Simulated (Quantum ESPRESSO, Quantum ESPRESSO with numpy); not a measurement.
# What limits the mobility in ZrO2 (Cubic zirconia)

Wanted: Fröhlich constants, polaron energies and a first estimate of mobilities in ZrO2 (Cubic zirconia).

Calculated with Quantum ESPRESSO 7.5; DFT PBE, scalar-relativistic, plane waves, PseudoDojo norm-conserving pseudopotentials.

The database entry behind the starting cell differs from later determinations by our own check (about 0.5 % short), so it need not match the best structure at ambient conditions.

## (1) The structure

The structure is cubic, space group Fm-3m (No. 225). Conventional cell: a = 5.070 Å, b = 5.070 Å, c = 5.070 Å, α = 90.00°, β = 90.00°, γ = 90.00°. Nearest to Zr lie 8 O at 2.20 Å. O has 4 Zr at 2.20 Å nearest. Farther neighbours and most contacts between anions are not listed.

## (2) Ground state

The self-consistent density of the unstrained cell, on which its band runs build.

File scf.in:

```
&CONTROL
  calculation = 'scf'
  prefix      = 'x'
  outdir      = './tmp'
  pseudo_dir  = './pseudo'
  tprnfor     = .true.
  tstress     = .true.
/
&SYSTEM
  ibrav       = 0
  nat         = 3
  ntyp        = 2
  ecutwfc     = 84.0
  occupations = 'fixed'
  nbnd        = 14
/
&ELECTRONS
  conv_thr         = 1.0d-12
  mixing_beta      = 0.7
  electron_maxstep = 100
/
ATOMIC_SPECIES
 Zr     91.2240  Zr.upf
 O      15.9990  O.upf
CELL_PARAMETERS angstrom
     0.000000000    2.535000000    2.535000000
     2.535000000    0.000000000    2.535000000
     2.535000000    2.535000000    0.000000000
ATOMIC_POSITIONS crystal
 Zr     0.000000000   0.000000000   0.000000000
 O      0.250000000   0.250000000   0.250000000
 O      0.750000000   0.750000000   0.750000000
K_POINTS automatic
 8 8 8 0 0 0
```

Run with:

```console
$ OMP_NUM_THREADS=1 mpirun -n 8 pw.x -nk 8 -in scf.in > scf.out
```

Output:

```text
Program PWSCF v.7.5

     This program is part of the open-source Quantum ESPRESSO suite
     for quantum simulation of materials; please cite
         "P. Giannozzi et al., J. Phys.:Condens. Matter 21 395502 (2009);
         "P. Giannozzi et al., J. Phys.:Condens. Matter 29 465901 (2017);
         "P. Giannozzi et al., J. Chem. Phys. 152 154105 (2020);
     in publications or presentations arising from this work. More details at

     Message from routine setup:
[...]
Total force =     0.000000     Total SCF correction =     0.000000

     Computing stress (Cartesian axis) and pressure

          total   stress  (Ry/bohr**3)                   (kbar)     P=       62.91
[...]
-0.00000000   0.00042763  -0.00000000           -0.00       62.91       -0.00
  -0.00000000  -0.00000000   0.00042763           -0.00       -0.00       62.91

     Writing all to output data dir ./tmp/x.save/ :
     XML data file, charge density, pseudopotentials, collected wavefunctions

   JOB DONE.
[key lines of the parts left out:]
!    total energy              =    -167.81254154 Ry
convergence has been achieved in  15 iterations
```

Wall time 4.2 s (8 MPI ranks of Intel Xeon 6975P-C (Granite Rapids), shared host); peak memory 0.08 GiB; 30 s of CPU time.

Numbers from this step:

```
free energy                  : -2283.2059 eV
energy per atom              : -761.0686 eV
volume per atom              : 10.86 Å³
pressure                     : 6.291 GPa
gap on the ground-state mesh : 3.399 eV
```

At this level the gap is 3.40 eV on the k-mesh of the self-consistent run, which can miss the band edges.

## (3) Curvature at the band edges

Central differences along 13 directions give the curvature at each extremum. Two step lengths are used, which the caption names.

File bands.in:

```
&CONTROL
  verbosity = 'high'
  calculation = 'bands'
  prefix      = 'x'
  outdir      = './tmp'
  pseudo_dir  = './pseudo'
/
&SYSTEM
  nbnd = 21
  ibrav       = 0
  nat         = 3
  ntyp        = 2
  ecutwfc     = 84.0
  occupations = 'fixed'
/
&ELECTRONS
  diago_full_acc = .true.
  diago_thr_init = 1.0d-9
  conv_thr         = 1.0d-12
  mixing_beta      = 0.7
  electron_maxstep = 100
/
ATOMIC_SPECIES
 Zr     91.2240  Zr.upf
 O      15.9990  O.upf
CELL_PARAMETERS angstrom
     0.000000000    2.535000000    2.535000000
     2.535000000    0.000000000    2.535000000
     2.535000000    2.535000000    0.000000000
ATOMIC_POSITIONS crystal
 Zr     0.000000000   0.000000000   0.000000000
 O      0.250000000   0.250000000   0.250000000
 O      0.750000000   0.750000000   0.750000000
K_POINTS crystal
 265
   0.000000000  0.000000000  0.000000000 1
   0.000000000  0.003227662  0.003227662 1
   0.003227662  0.000000000  0.003227662 1
   0.003227662  0.003227662  0.000000000 1
   0.002282302  0.002282302  0.004564604 1
  -0.002282302  0.002282302  0.000000000 1
   0.002282302  0.004564604  0.002282302 1
  -0.002282302  0.000000000  0.002282302 1
      [... 257 more points cut here ...]
```

Run with:

```console
$ OMP_NUM_THREADS=1 mpirun -n 8 pw.x -nk 8 -in bands.in > bands.out
```

Output:

```text
[banner, memory and clock lines left out]
Program PWSCF v.7.5

     Atomic positions and unit cell read from directory:
     ./tmp/x.save/

     Message from routine setup:
     using ibrav=0 with symmetry is DISCOURAGED, use correct ibrav instead

     G-vector sticks info

     bravais-lattice index     =            0
     lattice parameter (alat)  =       6.7747  a.u.
     unit-cell volume          =     219.8672 (a.u.)^3
     number of atoms/cell      =            3
     number of atomic types    =            2
     number of electrons       =        24.00
[...]
21.9107  21.9109  26.9470  26.9477  26.9477

          k =-0.0000 0.0046 0.0000 (  2837 PWs)   bands (ev):

[...]
21.9107  21.9109  26.9470  26.9477  26.9477

          k =-0.0000-0.0000 0.0046 (  2837 PWs)   bands (ev):

[...]
21.9107  21.9109  26.9470  26.9477  26.9477

     [... levels at further points cut ...]
          k = 0.0264-0.2390 0.1863 (  2846 PWs)   bands (ev):

   -35.5940 -13.7799 -13.5364 -13.4718  -5.0223  -3.6526   7.5306   7.7575
     8.6782  10.1925  10.8676  11.9261  16.2767  16.7578  19.6447  20.5334
    21.3862  21.8076  26.4032  28.0225  28.9564

     XML data file, pseudopotentials, collected wavefunctions
```

Wall time 9.4 s (8 MPI ranks); peak memory 0.08 GiB; 73 s of CPU time.

This step gave:

| Item | Value |
| --- | --- |
| gap | 3.399 eV |
| least direct gap at the extrema | 3.845 eV |

Principal masses from central differences at 0.008 and 0.03 1/Å; none where several bands meet, where no mass tensor could be fitted or where the gap at the point is too small for a parabola; 0.04 and 0.08 1/Å away from Γ, extrapolated to zero step, since the plane-wave count jumps with k. Band extrema:

```csv
band,point,k1,k2,k3,valleys in the zone,degeneracy,E - E_VBM (eV),direct gap there (eV),m1 (m_e),m2 (m_e),m3 (m_e),DOS mass of one valley (m_e),conductivity mass (m_e),non-parabolicity (1/eV)
conduction,Γ,0,0,0,1,2,3.399,3.934,-,-,-,-,-,-
conduction,X,0,0.5,0.5,3,1,3.845,3.845,1.13,1.13,1.64,1.28,1.26,-
conduction,Γ-K 0.65,0,0.245,-0.245,12,1,3.856,4.447,1.03,2.27,2.4,1.77,1.64,-
valence,X,0,0.5,0.5,3,1,0,3.845,0.278,3.14,3.14,1.4,0.709,-
valence,Γ-K 0.40,0,0.1504,-0.1504,12,1,-0.4633,4.311,0.374,4.2,4.66,1.94,0.96,-
```

The refined gap is 3.399 eV, within a few meV of the value on the ground-state mesh.

## (4) Deformation potentials

Levels of different cells share no zero. Differences between bands need none; single edges are taken against the potential at the nuclei and a deep semicore band.

This step: DFT PBE, scalar-relativistic, plane waves, PseudoDojo norm-conserving pseudopotentials (Quantum ESPRESSO with numpy post-processing).

This step gave:

```
bulk modulus                            : 263.5 GPa
conduction volume potential             : 2.238 eV, from the deepest semicore band
valence volume potential                : 5.009 eV, from the deepest semicore band
C11                                     : 558.3 GPa
C12                                     : 115.3 GPa
C44                                     : 67.7 GPa
Ξu of the X valleys                     : -1.633 eV, Herring-Vogt Xi_u of that conduction valley
effective acoustic potentials           : 2.24 eV, electrons, as the scattering model takes them: the volume part, with a shear part where a uniaxial potential or b and d were obtained; below cubic symmetry the r.m.s. over the strain directions that were run, each counted once
volume deformation potential of the gap : -2.771 eV, dE_gap/dlnV
pressure coefficient of the gap         : 10.5 meV/GPa
```

Central differences at +-0.01; hydro per unit volume strain; trig: xy = yz = xz; mean over a degenerate set; potential at the nuclei: smooth potential under a Gaussian of 0.2 Å, mean over atoms; neither reference gives absolute potentials. Deformation, by row:

```csv
strain,band,point,kx (Å⁻¹),ky (Å⁻¹),kz (Å⁻¹),"dE/d(strain), from the electrostatic potential at the nuclei (eV)",the same from the deepest semicore band (eV),lowest branch less the mean (eV),highest branch less the mean (eV)
hydro,conduction,Γ,0,0,0,-0.498,2.238,0,0
hydro,conduction,X,-1.239,0,0,-1.341,1.395,-,-
hydro,conduction,Γ-K 0.65,0,0.607,-0.607,-1.167,1.57,-,-
hydro,valence,X,-1.239,0,0,2.273,5.009,-,-
zz,conduction,Γ,0,0,0,-0.498,2.241,-4.656,4.656
zz,conduction,X,-1.239,0,0,-0.795,1.945,-,-
zz,conduction,X,0,0,-1.239,-2.428,0.311,-,-
zz,conduction,Γ-K 0.65,0,0.607,-0.607,-3.756,-1.016,-,-
zz,conduction,Γ-K 0.65,0.607,-0.607,0,3.999,6.738,-,-
zz,valence,X,-1.239,0,0,5.899,8.638,-,-
zz,valence,X,0,0,-1.239,-4.988,-2.249,-,-
trig,conduction,Γ,0,0,0,0.001,0.003,0,0
trig,conduction,X,-1.239,0,0,-0.053,-0.051,-,-
trig,conduction,Γ-K 0.65,0,0.607,-0.607,7.747,7.749,-,-
trig,conduction,Γ-K 0.65,-0.607,0,-0.607,-7.755,-7.753,-,-
trig,valence,X,-1.239,0,0,-0.026,-0.024,-,-
```

One per cent more volume, by uniform scaling, moves the gap of 3.40 eV by -28 meV.

## (5) Linear response at Γ

Polar scattering is set by the two dielectric constants and the longitudinal optical modes, which linear response at the zone centre gives.

This step: DFT PBE, scalar-relativistic, plane waves, PseudoDojo norm-conserving pseudopotentials (Quantum ESPRESSO 7.5).

File ph.in:

```
phonons
&INPUTPH
  prefix = 'x'
  outdir = './tmp'
  fildyn = 'g.dyn'
  tr2_ph = 1.0d-16
  epsil  = .true.
/
0.000000000 0.000000000 0.000000000
```

scf.in is that of step 2.

Run with:

```console
$ OMP_NUM_THREADS=1 mpirun -n 8 ph.x -nk 8 -in ph.in > ph.out
```

Output:

```text
[banner, memory and clock lines left out]
Program PHONON v.7.5

     ./tmp/x.save/

     IMPORTANT: XC functional enforced from input :
     Exchange-correlation= PBE
                           (   1   4   3   4   0   0   0)
     Any further DFT definition will be discarded
     Please, verify this is what you really want

     G-vector sticks info

     Reading collected, re-writing distributed wavefunctions in ./tmp/

     Number and degeneracy of irreps per q-point
       N         xq(1)         xq(2)         xq(3)   N irreps
[...]
freq (    1) =       0.171960 [THz] =       5.735974 [cm-1]
     freq (    2) =       0.171960 [THz] =       5.735974 [cm-1]
     freq (    3) =       0.171960 [THz] =       5.735974 [cm-1]
[...]
freq (    8) =      17.141857 [THz] =     571.790810 [cm-1]
     freq (    9) =      17.141857 [THz] =     571.790810 [cm-1]
 **************************************************************************

     Mode symmetry, O_h (m-3m)  point group:

     freq (   1-   3) =          5.7  [cm-1]   --> T_1u G_15  G_4- I
     freq (   4-   6) =        248.1  [cm-1]   --> T_1u G_15  G_4- I
     freq (   7-   9) =        571.8  [cm-1]   --> T_2g G_25' G_5+ R
```

The job ended after 46 s (8 MPI ranks; peak memory 0.43 GiB; 6.1 min of CPU time).

ε∞:

```
5.74 0.00 0.00
0.00 5.74 0.00
0.00 0.00 5.74
```

Born charge (rows field, columns displacement), before the sum rule (e), principal values of the symmetric part by kind of site:

```csv
atom,atoms with these values,low,middle,high,mean
Zr1,1,5.75,5.75,5.75,5.75
O2,2,-2.88,-2.88,-2.88,-2.88
```

In full for Zr1:

```
5.75 0.00 0.00
0.00 5.75 0.00
0.00 0.00 5.75
```

Normalised displacements of the dynamical-matrix file; no sum rule. The modes at Γ (shares of kinetic energy by element, %):

```csv
mode,frequency (cm⁻¹),symmetry,Zr %,O %
1,5.7,T_1u G_15 G_4- I,74,26
2,5.7,T_1u G_15 G_4- I,74,26
3,5.7,T_1u G_15 G_4- I,74,26
4,248.1,T_1u G_15 G_4- I,26,74
5,248.1,T_1u G_15 G_4- I,26,74
6,248.1,T_1u G_15 G_4- I,26,74
7,571.8,T_2g G_25' G_5+ R,0,100
8,571.8,T_2g G_25' G_5+ R,0,100
9,571.8,T_2g G_25' G_5+ R,0,100
```

Displacements in mode 4 (248.1 cm⁻¹), the largest set to 1:
```
Zr1 -0.17  0.07 -0.35
O2   0.48 -0.21  1.00
O3   0.48 -0.21  1.00
```

Displacements in mode 8 (571.8 cm⁻¹), the largest set to 1:
```
Zr1  0.00  0.00  0.00
O2   0.00  0.00 -1.00
O3   0.00  0.00  1.00
```

The ε∞ is isotropic, 5.74. Mean Born charge (rows field, columns displacement), before the sum rule: Zr1 5.75, O2 -2.88 e.

## (6) Modes, infrared intensities and the static constant

The dynamical matrix is diagonalised with the sum rule, and the modes' dipoles give the ionic part of the static constant.

File dynmat.in:

```
&INPUT
  fildyn = 'g.dyn'
  asr    = 'simple'
  fileig = 'dynmat.eig'
  lperm  = .true.
/
```

Run with:

```console
$ dynmat.x -in dynmat.in > dynmat.out
```

Output:

```text
[banner, memory and clock lines left out]
Program DYNMAT v.7.5

     Reading Dynamical Matrix from file g.dyn
     ...Force constants read
     ...epsilon and Z* read
     A direction for q was not specified:TO-LO splitting will be absent

     Polarizability (A^3 units)
     multiply by 0.387444 for Clausius-Mossotti correction
        12.297357   -0.000000   -0.000000
        -0.000000   12.297357   -0.000000
        -0.000000   -0.000000   12.297357

     IR activities are in (D/A)^2/amu units

# mode   [cm-1]    [THz]      IR
    1      0.00    0.0000    0.0000
[...]
... with zone-center polar mode contributions
[...]
0.000000   40.049594    0.000000
        -0.000000    0.000000   40.049594

0    -0.000000   0.000000   )
 (  0.000000   0.000000    -0.000000   0.000000    -0.707107   0.000000   )
 ( -0.000000   0.000000     0.000000   0.000000     0.707107   0.000000   )
     freq (    9) =      17.139491 [THz] =     571.711894 [cm-1]
 ( -0.000000   0.000000     0.000000   0.000000    -0.000000   0.000000   )
 (  0.049366   0.000000    -0.705381   0.000000     0.000000   0.000000   )
 ( -0.049366   0.000000     0.705381   0.000000    -0.000000   0.000000   )
 **************************************************************************
```

Wall time 0.64 s (1 thread); peak memory 0.43 GiB.

Unit eigenvectors of the mass-weighted matrix after the sum rule; no LO-TO term. The modes at Γ (shares of kinetic energy by element, %):

```csv
mode,frequency (cm⁻¹),symmetry,Zr %,O %
1,0.0,T_1u G_15 G_4- I,74,26
2,0.0,T_1u G_15 G_4- I,74,26
3,0.0,T_1u G_15 G_4- I,74,26
4,248.0,T_1u G_15 G_4- I,26,74
5,248.0,T_1u G_15 G_4- I,26,74
6,248.0,T_1u G_15 G_4- I,26,74
7,571.7,T_2g G_25' G_5+ R,0,100
8,571.7,T_2g G_25' G_5+ R,0,100
9,571.7,T_2g G_25' G_5+ R,0,100
```

Each mode apart, no LO-TO term. Lines of the infrared spectrum (strongest = 100):

```csv
position (cm⁻¹),lines merged,label,"IR intensity, relative"
248,3,T_1u G_15 G_4- I,100
572,3,T_2g G_25' G_5+ R,0.0
```

ε₀ (ions relaxed, fixed cell):

```
40.05  0.00  0.00
 0.00 40.05  0.00
 0.00  0.00 40.05
```

The highest mode in this list at Γ, 571.7 cm⁻¹, is mostly motion of O (100 % of the kinetic energy). The strongest infrared line lies at 248 cm⁻¹ (T_1u G_15 G_4- I).

(Part 1 of 2 ends here.)

[Launcher and loader lines and one remark on files are left out of these logs.]

[Logs are printed without paths, hosts, clocks, repeated set-up lines and the standing remarks that a program may print on its own settings, such as how far it seeks lower states.]

[Hosts, paths, dates, database ids (printed as entryN), source tags and the programs' standing remarks are cut or masked in the printed files.]
